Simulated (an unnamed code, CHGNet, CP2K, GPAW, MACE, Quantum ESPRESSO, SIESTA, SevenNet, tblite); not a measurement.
**Running MgAl2C2 (P-3m1) (90 atoms) with tblite**

How near does tblite come to plane waves for MgAl2C2 (P-3m1) (90 atoms)?

Method: the method is named at each step, in tblite 0.8.0.

## (1) The structure

The cell holds 90 atoms: 18 Mg, 36 Al and 36 C. Its edges and angles: a = 10.131 Å, b = 10.131 Å, c = 11.634 Å, α = 90.0°, β = 90.0°, γ = 120.0°. It derives from MgAl2C2 (P-3m1), repeated 3×3×2. MgAl2C2, space group P-3m1, structure from the Crystallography Open Database, 3 x 3 x 2 conventional cells; every coordinate displaced by a Gaussian of 0.01 Å. Then every atom was moved at random, 0.05 Å r.m.s. a Cartesian component.

The yardstick, on the same geometry:

```
method                                           : Kohn-Sham DFT, PBE, SSSP efficiency 1.3.0 pseudopotentials, plane waves (Quantum ESPRESSO 7.5); sssp-pbe-1.3.0-efficiency, cutoffs 45/360 Ry, Γ point
r.m.s. force component                           : 1.396 eV/Å
longest force                                    : 4.979 eV/Å
pressure                                         : 3.656 GPa
gap (highest filled to lowest empty level) : 1.814 eV
time                                             : 3.9 min on 2 MPI ranks of Arm Neoverse V2, shared host
CPU time                                         : 7.8 min
```

## (2) GFN1-xTB

Method: GFN1-xTB tight binding, diagonalisation.

run.py

```python
import numpy as np
from ase.io import read
from tblite.ase import TBLite

atoms = read("structure.xyz")
atoms.calc = TBLite(method="GFN1-xTB", electronic_temperature=580, accuracy=1.0, max_iterations=250, mixer_damping=0.1, verbosity=1)
energy = atoms.get_potential_energy()
forces = atoms.get_forces()
print(f"energy {energy:.6f} eV")
print("forces (eV/A)")
for i, (a, f) in enumerate(zip(atoms, forces)):
    print(f"{i:4d} {a.symbol:2s} {f[0]:10.5f} {f[1]:10.5f} {f[2]:10.5f}")
stress = -atoms.get_stress(voigt=False) * 160.21766
print("stress (GPa, compression positive)")
for row in stress:
    print(" ".join(f"{x:10.4f}" for x in row))
print("charges (e)")
print(np.array2string(atoms.get_charges(), precision=4, suppress_small=True, max_line_width=110, threshold=100000))
```

structure.xyz

```xyz
90
Lattice="10.13100 0.00000 0.00000 -5.06550 8.77370 0.00000 0.00000 0.00000 11.63400" Properties=species:S:1:pos:R:3 pbc="T T T"
Mg -5.02766 8.73115 0.01384
Al 0.05896 1.92513 2.14799
Al 1.75352 1.01994 3.69368
C -0.00957 1.89766 4.36054
C 1.61144 1.02266 1.47833
Mg 10.06540 0.05273 5.76779
Al -0.05886 1.97584 7.98372
Al 1.65844 1.00459 9.41796
C 0.00426 1.93267 10.19697
C 1.72723 0.86842 7.37526
Mg 8.44819 2.91313 11.59526
Al -1.65662 4.84256 2.06294
Al -0.01459 3.84499 3.62062
C -1.60637 4.83168 4.32494
C -0.02811 3.85385 1.54907
Mg -1.62066 2.93200 5.86621
Al -1.60546 4.88116 7.99500
Al 0.03070 3.75795 9.42447
C -1.69289 4.95275 9.97569
C -0.02011 3.88052 7.33652
Mg -3.36228 5.91751 0.06608
Al -3.43578 7.89466 2.25141
Al -1.68630 6.81857 3.57920
C -3.34247 7.81640 4.33297
C -1.68858 6.94131 1.51998
Mg -3.32059 5.82547 5.74941
Al -3.33923 7.76692 8.04107
Al -1.76821 6.83866 9.42645
C -3.39601 7.80315 10.21267
C -1.61336 6.78295 7.44529
Mg 3.36273 0.00851 11.61399
Al 3.33062 1.88907 2.16532
Al 5.13753 0.92299 3.64109
C 3.35898 1.96171 4.30563
C 5.05973 0.96441 1.62504
Mg 3.30058 0.10020 5.85981
Al 3.35665 1.90907 7.97325
Al 5.12725 0.98046 9.40167
C 3.27864 1.97242 10.05783
C 5.05284 1.00529 7.38270
Mg 1.66326 2.88260 11.61329
Al 1.62648 4.90090 2.08260
Al 3.33705 3.86955 3.65436
C 1.68620 4.91468 4.30458
C 3.40711 3.93527 1.60247
Mg 1.66802 2.94191 5.79920
Al 1.71903 4.92380 7.95068
Al 3.31547 3.89851 9.46310
C 1.73443 4.79606 10.16951
C 3.36461 3.92816 7.36013
Mg -0.03090 5.85750 11.52441
Al 0.06271 7.76630 2.11436
Al 1.78108 6.78549 3.57350
C 0.07730 7.85632 4.33227
C 1.65444 6.80427 1.50032
Mg 0.06854 5.81670 5.72625
[... 30 atom lines left out ...]
Al 3.37621 7.82711 8.03607
Al 5.05233 6.85437 9.47252
C 3.44667 7.85457 10.00466
C 5.10192 6.85533 7.34745
```

Launch:

```sh
OMP_NUM_THREADS=1 python run.py > output.txt
```

What it wrote:

```text
------------------------------------------------------------
  cycle        total energy    energy error   density error
------------------------------------------------------------
      1     -125.1434626567  -1.2557829E+02   1.0618720E+00
      2     -128.1672182492  -3.0237556E+00   8.5582415E-01
      3     -130.2508497772  -2.0836315E+00   3.3104694E-01
      4     -129.4139313129   8.3691846E-01   2.1510746E-01
      5     -130.2841545998  -8.7022329E-01   1.4049141E-01
      6     -130.5404785906  -2.5632399E-01   5.4461442E-02
      7     -130.6367732205  -9.6294630E-02   8.9864137E-03
      8     -130.6380197675  -1.2465470E-03   4.2784109E-03
      9     -130.6381624178  -1.4265031E-04   2.8849957E-03
     10     -130.6382172772  -5.4859453E-05   1.9563105E-03
     11     -130.6382321844  -1.4907205E-05   1.4553511E-03
     12     -130.6382519195  -1.9735015E-05   7.5672380E-04
     13     -130.6382578031  -5.8836040E-06   2.3844793E-04
     14     -130.6382587100  -9.0695463E-07   8.5421910E-05
     15     -130.6382587937  -8.3642846E-08   2.8336965E-05
     16     -130.6382588028  -9.1497157E-09   1.8258952E-05
------------------------------------------------------------
energy -3554.848090 eV
forces (eV/A)
   0 Mg   -0.08680    0.07021   -0.11222
   1 Al   -1.57521   -0.37564   -2.00425
   2 Al   -1.18061   -0.17649    3.30009
   3 C    -0.01233    0.17380   -0.50260
   4 C     1.04868   -0.55656   -0.29753
   5 Mg    0.10568   -0.17210    0.25843
   6 Al    1.84209   -0.82467   -4.61017
   7 Al   -0.37222   -0.59144    3.32132
   8 C    -0.14640   -0.23455    0.08848
   9 C    -0.61957    0.86005   -0.36435
  10 Mg   -0.13127   -0.01920    0.02038
  11 Al   -0.25751    0.96237   -1.76640
  12 Al    0.50149    0.24140    3.07532
  13 C    -0.58886    0.37086   -0.31778
  14 C     0.16206   -0.03161   -0.59724
  15 Mg   -0.19330    0.01717   -0.25899
  16 Al   -0.62136   -0.34619   -3.31761
  17 Al    0.38006    2.38555    3.68062
  18 C     0.15265   -1.31738    1.14945
  19 C     0.87732   -0.02058   -0.29202
  20 Mg    0.00636   -0.02784   -0.40901
  21 Al    1.05095   -0.00415   -3.67943
  22 Al    0.63249   -0.15762    3.07423
  23 C    -0.01912   -0.04052   -0.15484
[...]
82 Al   -0.09825   -1.53357    4.55847
  83 C     0.15633    0.10940   -0.26149
  84 C    -0.35261    0.87745   -0.67639
  85 Mg    0.31698   -0.03520   -0.21284
  86 Al    0.17540   -0.51237   -4.57865
  87 Al    0.78758   -0.45803    2.89133
  88 C    -1.06469    0.04660    1.04834
  89 C    -0.21912   -0.18054    0.04968
stress (GPa, compression positive)
   28.5800    -0.1257    -0.3177
   -0.1257    29.3814     0.0741
   -0.3177     0.0741    36.6532
charges (e)
[ 0.4376  0.2965  0.2948 -0.5335 -0.5061  0.4412  0.2975  0.3211 -0.519  -0.5193  0.4002  0.2704  0.3011
 -0.5165 -0.4808  0.4303  0.3287  0.2992 -0.5267 -0.5118  0.4199  0.3078  0.2947 -0.5145 -0.5106  0.4238
  0.3173  0.3244 -0.5337 -0.5075  0.4102  0.2897  0.3285 -0.5119 -0.4899  0.426   0.3044  0.2919 -0.5269
 -0.5107  0.4328  0.2854  0.3111 -0.5315 -0.5051  0.4187  0.3011  0.3173 -0.532  -0.521   0.4087  0.2979
  0.3156 -0.5393 -0.4914  0.4379  0.3138  0.2874 -0.5109 -0.5255  0.4036  0.2831  0.2966 -0.5014 -0.5189
  0.4371  0.3092  0.3175 -0.5119 -0.5261  0.3904  0.3032  0.2955 -0.5316 -0.4838  0.4358  0.3262  0.3111
 -0.5197 -0.5327  0.4099  0.2947  0.2988 -0.5168 -0.499   0.4378  0.309   0.311  -0.5071 -0.5306]
```

Banners, paths, timers and routine set-up lines are dropped from the logs unmarked, and long logs keep their key lines alone; longer cuts are marked.

Against the reference:

* r.m.s. force component: 1.364 eV/Å
* r.m.s. difference of force components: 574.4 meV/Å
* longest difference of force vectors: 2121 meV/Å
* force difference over r.m.s. force: 41.16 %
* slope of forces against the reference's: 0.8926
* correlation of force components: 0.9136
* pressure: 31.54 GPa
* pressure difference: 27.88 GPa

Length of the force difference by element (eV/Å):

```csv
element,atoms,mean,most
Al,36,0.47,0.94
C,36,1.4,2.1
Mg,18,0.28,0.49
```

A closer look about C80, picked at random: 9 atoms, nearest first, numbered in the order of the input, with positions taken from that point.

```csv
atom,x,y,z,distance (Å),bonds,Mulliken charge (e),Fx,Fy,Fz (eV/Å)
C80,0.00,0.00,0.00,0.00,7,-0.53,0.32,0.16,-0.67
Al78,0.03,-0.07,2.00,2.00,4,0.31,0.18,1.80,4.62
Al67,0.05,-1.92,0.67,2.03,4,0.31,0.16,-1.16,-4.93
Al77,-1.70,0.97,0.71,2.08,4,0.33,0.04,0.44,-4.08
Al17,1.80,0.97,0.63,2.13,4,0.33,-0.62,-0.35,-3.32
Mg76,-1.63,-0.99,-1.48,2.41,6,0.44,0.00,0.17,-0.20
Mg26,0.08,1.91,-1.62,2.50,6,0.42,-0.21,0.07,0.34
Mg16,1.78,-0.98,-1.50,2.53,6,0.43,-0.19,0.02,-0.26
C19,1.71,1.04,2.61,3.29,7,-0.53,0.15,-1.32,1.15
```

Atoms are counted from 1 here, from 0 in the log.

Forces lie 41 % from the reference's.

The difference per atom is largest on C (1.4 eV/Å on average, against 0.47 on Al).

## (3) Summary of results

```json
{
  "force difference from the reference": "tblite GFN1-xTB, 41 %"
}
```

Tight binding differs by 41 % (tblite GFN1-xTB); it is another model, with fitted parameters of its own, and the xTB methods hold dispersion. Its pressure misses by +27.9 GPa. Periodic xTB results under one method name differ between programs and library versions. The reference's pressure holds the uncorrected Pulay stress of its 45 Ry basis, so small pressure differences, and their order, may be the reference's own error. The reference's stress is far from hydrostatic: its diagonal is 5.6, 6.0, -0.6 GPa, compression counted positive. The published positions, changed by the recipe (random displacements or longer bonds to H), lie far from the minimum at this level of theory. The reference's pressure of 3.7 GPa belongs to a cell and atoms that aren't relaxed at this level. The electronic-structure runs sample only Γ, in a cell whose shortest periodic width is 9 Å.

[Also dropped from logs without a mark: logging warnings of Python, and SIESTA's first energy breakdown and zero terms.]

[Logs are printed without paths, hosts, clocks, repeated set-up lines and the standing remarks that a program may print on its own settings, such as how far it seeks lower states.]

[Hosts, paths, dates, database ids (printed as entryN), source tags and the programs' standing remarks are cut or masked in the printed files.]
